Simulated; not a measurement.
# Charge state +1 of V_O in SrO (Fm-3m), part 2 of 2

One charge state (+1) of a vacancy in SrO (Fm-3m), run in a cell of 54 host atoms with 1 O taken out.

Plane-wave PAW DFT, r2SCAN; relaxation and single points of a defect supercell at fixed charge in a uniform background.

So far: Set-up; Relaxing the atoms, r2SCAN.

### Step 3. Levels and charges at this geometry

Level of this step: plane-wave PAW DFT, r2SCAN; single point of a charged defect supercell on the structure relaxed with r2SCAN; PAW set soft_1.

Defect states can disperse in a cell of this size, so the energy is taken again at a 2×2×2 shifted mesh, on the relaxed structure. This run also reports how far each state near the gap is spread, and the spin density at the nuclei.

The sampling is now a 2×2×2 shifted mesh.

qp1_M1.point/input.yaml reads:

```yaml
crystal:
  checkpoint: "../qp1_M1.relax.run"
  host: checkpoint
total_charge: 1
basis:
  ecutwfc: 500
  xc_grid: 2
hamiltonian:
  xc: r2scan
  pseudopotentials: { kind: paw, paw: { folder: soft_1 } }
kpoints:
  mp_grid: { grid: [2, 2, 2], shift: [0.5, 0.5, 0.5] }
magnetization:
  spin_polarized: true
  initial_magnetization: 1
  spin_locking: { lock_magnetization: hard }
scf:
  occupations: { method: fermi_dirac, width: 0.01 }
  max_iter: 60
output:
  forces: true
  eigenvalues: true
  charged_corrections:
    epsilon: 3.86
    static_epsilon: 21.43
    defect_position: [0.666667, 0.666667, 0.333333]
  eigenstates: { localisation: true }
  populations: true
  efg: {}
checkpoint:
  read: "../qp1_M1.relax.run"
  write: "../qp1_M1.point.run"
  compress: false
  write_wavefunctions: false
  write_every: 100000
```

Started as:

```console
> dft run input.yaml --threads 4 --pin off --max-ram 15073MiB --backend cpu --events-out ev --progress --plain --runs-dir out
```

Numbers of over 12 decimals in the logs are rounded to 6 here.

The program printed:

```text
[...]
crystal.checkpoint: the structure is that of <dir>, a `relax` run, at its step 5: its result, under r2scan at a charge of 1 e; 53 atoms read, 0 with a starting moment; crystal.structure_sha256 for this input is
Sr: output.efg is read without spin–orbit coupling, which moves field gradients at and beside such atoms by some per cent and up to a factor of two; PAW files take it under magnetization.noncollinear and magnetization.spin_orbit
[...]
Crystal: 53 atoms, lattice volume = 846.519 Å³
Basis set: ecut = 500 eV, 21595 PW (Γ), exchange–correlation on 160×160×160 points (8 copies of the dense FFT grid, shifted against one another)
Bands: 266, of which v1, the nominal top of the filled ones, is band 213 counted from 1 (212 counted from 0)
Symmetry: 1 space group operations
[...]
k-points: 4 of 8 (time reversal used)
[...]
Stability of the state it starts from, as read at its close in the collinear treatment: not read, because the mixer in use, unlike msr1, does not test its closes by its own steps (another_mixer); its run was given moments
Starting moments: Σ|m| = 1 μB on 53 of 53 sites; this step starts from the density that it was given
[...]
SCF iter   1: F=—  HF=-110867.350807 eV  |F-HF|=—  |Δ(HF+E_count)|=         —  Δρ=2.97e-4 (↑2.81e-4 ↓2.97e-4)  dr2=2.91e-3  dr2_τ=3.91e-5  dr2_m=3.26e-5  M=1.000 μB ∫|m|=1.035 μB  β_m=1.20  ethr=3.95e-7  ⟨swp⟩=11.1  Hψ=22485  notcnv=0  defer=45
eigensolver tolerance schedule calibrated: the retry pair's looser diagonalisation under-reported the residual by θ = 0.42 (0.11/decade); [...]
[...]
SCF iter   2: F=—  HF=-110867.350377 eV  |F-HF|=—  |Δ(HF+E_count)|=   4.30e-4  Δρ=1.18e-4 (↑1.16e-4 ↓1.18e-4)  dr2=5.05e-4  dr2_τ=9.41e-6  dr2_m=6.23e-7  M=1.000 μB ∫|m|=1.036 μB  β_m=1.20  ethr=3.95e-7  ⟨swp⟩=2.8  Hψ=3393  notcnv=0  defer=49  κ⁻¹=1.0e0(r=1)
[...]
SCF iter   8: F=-110867.352266 eV  HF=-110867.352266 eV  |F-HF|=4.85e-9  |Δ(HF+E_count)|=   2.03e-8  Δρ=8.72e-7 (↑8.52e-7 ↓8.72e-7)  dr2=1.58e-8  dr2_τ=3.09e-10  dr2_m=2.37e-10  M=1.000 μB ∫|m|=1.037 μB  ethr=9.51e-12  ⟨swp⟩=3.6  Hψ=5957  notcnv=0
SCF 1 converged in 8 iterations: F = -110867.352266 eV  dr2 = 1.58e-8
[...]
this state was not tested for a lower state beside it, because the mixer in use, unlike msr1, does not test its closes by its own steps (another_mixer; see scf.mixing.algorithm and scf.lower_state_search)
SCF converged after 8 iterations
Magnetization: 1.0000 μB (213.0000 up, 212.0000 down)
Absolute magnetization: 1.0352 μB (∫|ρ↑−ρ↓|, with the PAW one-centre terms)
[...]
Per-site moments (μB) at R_I (Å): [(7.287689441318971e-5, 1.030399), (0.00716781, 0.996842), (7.296180450628315e-5, 1.030444), [... 50 left out ...]
Free energy (F): -110867.352266 eV
[...]
Internal energy: -110867.352266 eV  (E = F + TS)
E sigma→0 (E₀):  -110867.352266 eV
Fermi energy:    11.329238 (↑ 11.484963, ↓ 10.306699) eV
[...]
--- Forces (eV/Å), atoms counted from 1 ---
  atom   1  Sr     0.00208525     0.00298418    -0.00155860
  atom   2  O      0.00538576     0.00379051     0.01219702
  [... 19 atoms left out ...]
  atom  22  O      0.00392417    -0.00356815    -0.00184056
  [... 4 atoms left out ...]
  atom  27  Sr     0.01044802     0.00619244     0.02633903
  [... 3 atoms left out ...]
  atom  31  Sr     0.00941472     0.02656372     0.00642186
  [... 1 atom left out ...]
  atom  33  Sr    -0.02738330    -0.00869866    -0.00962589
  atom  34  O      0.00193020    -0.00557447    -0.00509242
  [... 1 atom left out ...]
  atom  36  O      0.00299089    -0.00008973    -0.00352406
  [... 1 atom left out ...]
  atom  38  O      0.00043225    -0.00293431     0.00482796
  [... 4 atoms left out ...]
  atom  43  Sr     0.02493375     0.00692190     0.00783971
  [... 1 atom left out ...]
  atom  45  Sr    -0.00741329    -0.02543248    -0.00721881
  [... 3 atoms left out ...]
  atom  49  Sr    -0.00649574    -0.00616231    -0.02465367
  [... 4 atoms left out ...]
  max |Σ_I F_I| component: 1.64e-2 eV/Å
--- PAW observables at the nuclei: V_zz in 10²¹ V/m², potentials from the cell's mean, atoms counted from 1 ---
  [... 42 lines on atoms farther from the defect left out ...]
  atom  22  O  V_zz =    +0.430115   η = 0.0769   by run symmetry: allowed
            electrostatic potential = -627.233256 V   contact ρ = 2155.578873 e/Å³   contact ρ_s (e/Å³): all electrons +0.016689, valence +0.020026
  [... 8 lines on atoms farther from the defect left out ...]
  atom  27  Sr V_zz =    +9.324981   η = 0.0029   by run symmetry: allowed
[...]
atom  31  Sr V_zz =    +9.325821   η = 0.0032   by run symmetry: allowed
[...]
atom  33  Sr V_zz =    +9.325727   η = 0.0029   by run symmetry: allowed
[...]
atom  34  O  V_zz =    +0.419836   η = 0.0277   by run symmetry: allowed
[...]
atom  36  O  V_zz =    +0.431973   η = 0.0872   by run symmetry: allowed
[...]
atom  38  O  V_zz =    +0.428154   η = 0.0677   by run symmetry: allowed
[...]
atom  43  Sr V_zz =    +9.327896   η = 0.0025   by run symmetry: allowed
[...]
atom  45  Sr V_zz =    +9.333002   η = 0.0033   by run symmetry: allowed
[...]
atom  49  Sr V_zz =    +9.339082   η = 0.0030   by run symmetry: allowed
[...]
--- Charged-cell corrections in eV (Makov–Payne, q = +1.000 e, ε = 3.860 of the electrons, 21.430 with the ions) ---
[...]
E_corr1          = +0.569502  (monopole, q²α_M/2εL)
  F Makov-Payne    = n/a  (the rows are of the electrons' constant alone; dft place-levels tells what screens the charge)
[...]
--- Band table (eV; the first three rows and the last of 8) ---
[...]
[... further k-points left out ...]
--- Löwdin populations: 53 sites ---
  site symbol       q [e]    m [muB]
     0     Sr      8.3191     0.0006
     1      O      7.3795     0.0083
  [... 19 atoms left out ...]
    21      O      7.3870     0.0049
  [... 4 atoms left out ...]
    26     Sr      8.3773     0.0840
  [... 3 atoms left out ...]
    30     Sr      8.3773     0.0840
  [... 1 atom left out ...]
    32     Sr      8.3773     0.0840
    33      O      7.3871     0.0048
  [... 1 atom left out ...]
    35      O      7.3870     0.0049
  [... 1 atom left out ...]
    37      O      7.3870     0.0049
  [... 4 atoms left out ...]
    42     Sr      8.3773     0.0840
  [... 1 atom left out ...]
    44     Sr      8.3773     0.0840
  [... 3 atoms left out ...]
    48     Sr      8.3773     0.0840
  [... 4 atoms left out ...]
  spilling = 0.018843 (of n_electrons = 425.000000)
```

It took 3.5 min on 4 threads of Arm Neoverse V2, shared host; peak memory 5.8 GiB.

The column dr2 measures how far the density is from self-consistency, as an energy; F and HF (Harris–Foulkes) agree once it is small.

Under r2SCAN at a 2×2×2 shifted mesh the largest force component on this structure is 0.03 eV/Å.

From eigenstates.tsv, first k-point; energies on the run's zero. The participation number counts the atoms that a state is spread over, of 53; bands count from 0.

```csv
spin,band,energy (eV),occupation,participation,largest share on,share
down,206,8.355,1.00,22.0,O6,0.08
down,207,8.382,1.00,20.6,O28,0.09
down,208,8.382,1.00,20.5,O26,0.08
down,209,8.395,1.00,19.6,O4,0.08
down,210,8.432,1.00,19.8,O4,0.07
down,211,8.432,1.00,19.8,O6,0.07
down,212,12.162,0.00,9.2,Sr27,0.13
down,213,12.760,0.00,48.6,Sr13,0.03
down,214,12.760,0.00,48.6,Sr37,0.03
down,215,12.766,0.00,47.8,Sr5,0.03
down,216,13.279,0.00,48.2,Sr47,0.03
up,207,8.380,1.00,20.2,O28,0.09
up,208,8.380,1.00,20.2,O26,0.08
up,209,8.393,1.00,19.4,O4,0.08
up,210,8.430,1.00,19.6,O4,0.07
up,211,8.431,1.00,19.6,O6,0.07
up,212,10.440,1.00,8.5,Sr27,0.14
up,213,12.748,0.00,46.7,Sr5,0.03
up,214,12.752,0.00,48.5,Sr45,0.03
up,215,12.752,0.00,48.5,Sr37,0.03
up,216,13.268,0.00,48.0,Sr31,0.03
up,217,13.268,0.00,48.0,Sr27,0.03
```

Under r2SCAN at the first k-point of a 2×2×2 shifted mesh, the highest filled state is spin up, spread over 9 of 53 atoms, and the lowest empty one, 1.72 eV above it, is spin down, spread over 9 of 53 atoms.

Valence electrons by atom (Löwdin), nearest atoms first, with the excess over far atoms of the same element, which can also hold differences between inequivalent host sites (the log counts sites from 0):

```
atom  distance from the centre (Å)  electrons  excess
Sr33                          2.58      8.377   0.058
Sr31                          2.58      8.377   0.058
Sr27                          2.58      8.377   0.058
Sr49                          2.58      8.377   0.058
Sr45                          2.59      8.377   0.058
Sr43                          2.59      8.377   0.058
 O22                          3.51      7.387   0.005
 O36                          3.51      7.387   0.005
```

The atoms' spheres hold 0.20 of the 1 μB, none over 0.03 μB.

Isotropic hyperfine couplings from the contact spin densities (Fermi contact term with core polarisation, no dipolar part), the largest:

| atom | isotope | distance from the centre (Å) | contact spin density (e/Å³) | A (MHz) |
| --- | --- | --- | --- | --- |
| Sr43 | 87Sr | 2.59 | 1.74 | -50.2 |
| Sr49 | 87Sr | 2.58 | 1.74 | -50.2 |
| Sr45 | 87Sr | 2.59 | 1.74 | -50.2 |
| Sr31 | 87Sr | 2.58 | 1.74 | -50.1 |
| Sr27 | 87Sr | 2.58 | 1.74 | -50.1 |
| Sr33 | 87Sr | 2.58 | 1.74 | -50.1 |
| O8 | 17O | 5.00 | 0.0590 | -5.3 |
| O12 | 17O | 5.00 | 0.0589 | -5.3 |
| O2 | 17O | 5.00 | 0.0589 | -5.3 |
| O20 | 17O | 5.00 | 0.0589 | -5.3 |

From the caveats of place-levels on the r2SCAN run of this state at a 2×2×2 shifted mesh, each cut to its opening words:

- charge +1 (1 μB): its alignment with the host at atomic sites is doubtful: the cell is too small to show whether the defect's potential has decayed: take a larger one
- charge +1 (1 μB): flagged: stability check not made

### Step 4. Summary of results

| Quantity | Value |
| --- | --- |
| charge | +1 |
| total moment | 1.00 μB, locked in the input |
| energy gained in the first finished relaxation of this state as set up | 0.96 eV, from the randomly displaced start |
| largest displacement from the ideal sites | 0.08 Å |
| atoms nearest to the centre | Sr 2.58, Sr 2.58, Sr 2.58, Sr 2.58, Sr 2.59, Sr 2.59 Å |
| correction by place-levels, image charge and alignment (r2SCAN) | 0.05 eV |
| highest filled state at the first k-point | spin up, spread over 9 of 53 atoms |
| lowest empty state at the first k-point | 1.72 eV above it, spin down, spread over 9 of 53 atoms |
| largest contact hyperfine coupling | -50 MHz (87Sr, Sr43) |

At charge +1 the cell relaxes by 0.96 eV from its start (a figure that depends in part on that start) in its first finished relaxation; after the last one (r2SCAN) atoms stand up to 0.08 Å from the ideal sites; at the first k-point the highest filled state is spread over 9 of 53 atoms and the lowest empty one lies 1.72 eV above it. place-levels (r2SCAN) holds charge +1 at 1 μB, and puts (+2/+1) at 1.62 eV and (+1/0) at 3.52 eV above the valence top, with a gap of 3.74 eV. The energy fell by 0.962 eV from the randomly displaced start; against the sites as typed, Sr33 ends farthest off, by 0.08 Å, once the mean shift is taken out. Against a neutral run at the same places, place-levels reads the difference in charge as narrow (1.00 Å where it is widest against the cell, wide from 1.50 Å); the carrier so read can be that of either run. Limits: r2SCAN makes the gap too small and tends to spread out bound carriers.

[Logs are printed without paths, hosts, clocks, repeated set-up lines and the standing remarks that a program may print on its own settings, such as how far it seeks lower states.]

[Hosts, paths, dates, database ids (printed as entryN), source tags and the programs' standing remarks are cut or masked in the printed files.]

[A defect's name tells the site on which it was built; relaxed atoms can leave that site.]

[For some hosts the program warned that the k-mesh of the response run may be too coarse for force constants and the static dielectric constant; such warnings are not shown here.]
